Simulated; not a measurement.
Consider MnCuAs, space group Pnma.

```
Mn Cu As
1.0
     6.61946    0.00000    0.00000
     0.00000    3.85800    0.00000
     0.00000    0.00000   14.60987
Mn Cu As
8 8 8
Cartesian
  6.3440 2.8935 1.3611
  6.3440 2.8935 8.6660
  0.2754 0.9645 5.9439
  0.2754 0.9645 13.2488
  3.0343 2.8935 2.2914
  3.0343 2.8935 9.5963
  3.5852 0.9645 5.0135
  3.5852 0.9645 12.3185
  5.8262 2.8935 4.1081
  5.8262 2.8935 11.4131
  0.7933 0.9645 3.1968
  0.7933 0.9645 10.5017
  2.5165 2.8935 6.8493
  2.5165 2.8935 14.1542
  4.1030 0.9645 0.4557
  4.1030 0.9645 7.7606
  1.6925 2.8935 4.5330
  1.6925 2.8935 11.8380
  4.9270 0.9645 2.7719
  4.9270 0.9645 10.0768
  5.0022 2.8935 6.4244
  5.0022 2.8935 13.7293
  1.6173 0.9645 0.8806
  1.6173 0.9645 8.1855
```

Computed with an electronic-structure code: PBEsol; plane-wave spin-polarised DFT, collinear, default PAW files, self-consistent single point. Settings: cutoff 420 eV, 6×10×3 k-mesh, Fermi-Dirac occupations, smearing width 0.05 eV, initial order antiferro q=(0,0,1/2) +-+-+--+, supercell matrix ([1, 0, 0], [0, 1, 0], [0, 0, 2]), start orbitals atoms, PAW set soft 2, starting moments on Mn, summing to 0 μB. Functional: PBEsol. The cell is a computed entry of a database, at its computed volume; whether it is the phase that this substance takes at low temperature was not checked, so the results belong to this structure alone.

In doubt: warnings of the run leave room for a lower electronic state, so energies may not be the lowest and differences between runs may mislead.

Q: Predict the site moment.

Opposed moments of equal size cancel, so the cell has no net moment. Of the site moment by atom, the largest in size is 3.79 μB, on Mn1.

Site moment by atom:

| atom | site moment (μB) |
| --- | --- |
| Mn1 | 3.79 |
| Mn2 | -3.79 |
| Mn3 | 3.70 |
| Mn4 | -3.70 |
| Mn5 | 3.79 |
| Mn6 | -3.79 |
| Mn7 | -3.70 |
| Mn8 | 3.70 |
| Cu9 | 0.03 |
| Cu10 | -0.03 |
| Cu11 | 0.05 |
| Cu12 | -0.05 |
| Cu13 | -0.03 |
| Cu14 | 0.03 |
| Cu15 | 0.05 |
| Cu16 | -0.05 |
| As17 | 0.01 |
| As18 | -0.01 |
| As19 | 0.03 |
| As20 | -0.03 |
| As21 | -0.01 |
| As22 | 0.01 |
| As23 | 0.03 |
| As24 | -0.03 |

Run time: 8.4 min on 4 threads of Arm Neoverse V1, shared host (SCF, PBEsol, spin-polarised, MnCuAs, 24 atoms, k-mesh 6×10×3, cutoff 420 eV).

[Logs and program files are shortened in this print: banners, set-up blocks, solver, clock and traceback lines can be left out without a mark of their own.]

[Logs are printed without paths, hosts, clocks, repeated set-up lines and the standing remarks that a program may print on its own settings, such as how far it seeks lower states.]

[Hosts, paths, dates, database ids (printed as entryN), source tags and the programs' standing remarks are cut or masked in the printed files.]

[Where a cell is said to come from a database of computed structures, the database is the Materials Project.]
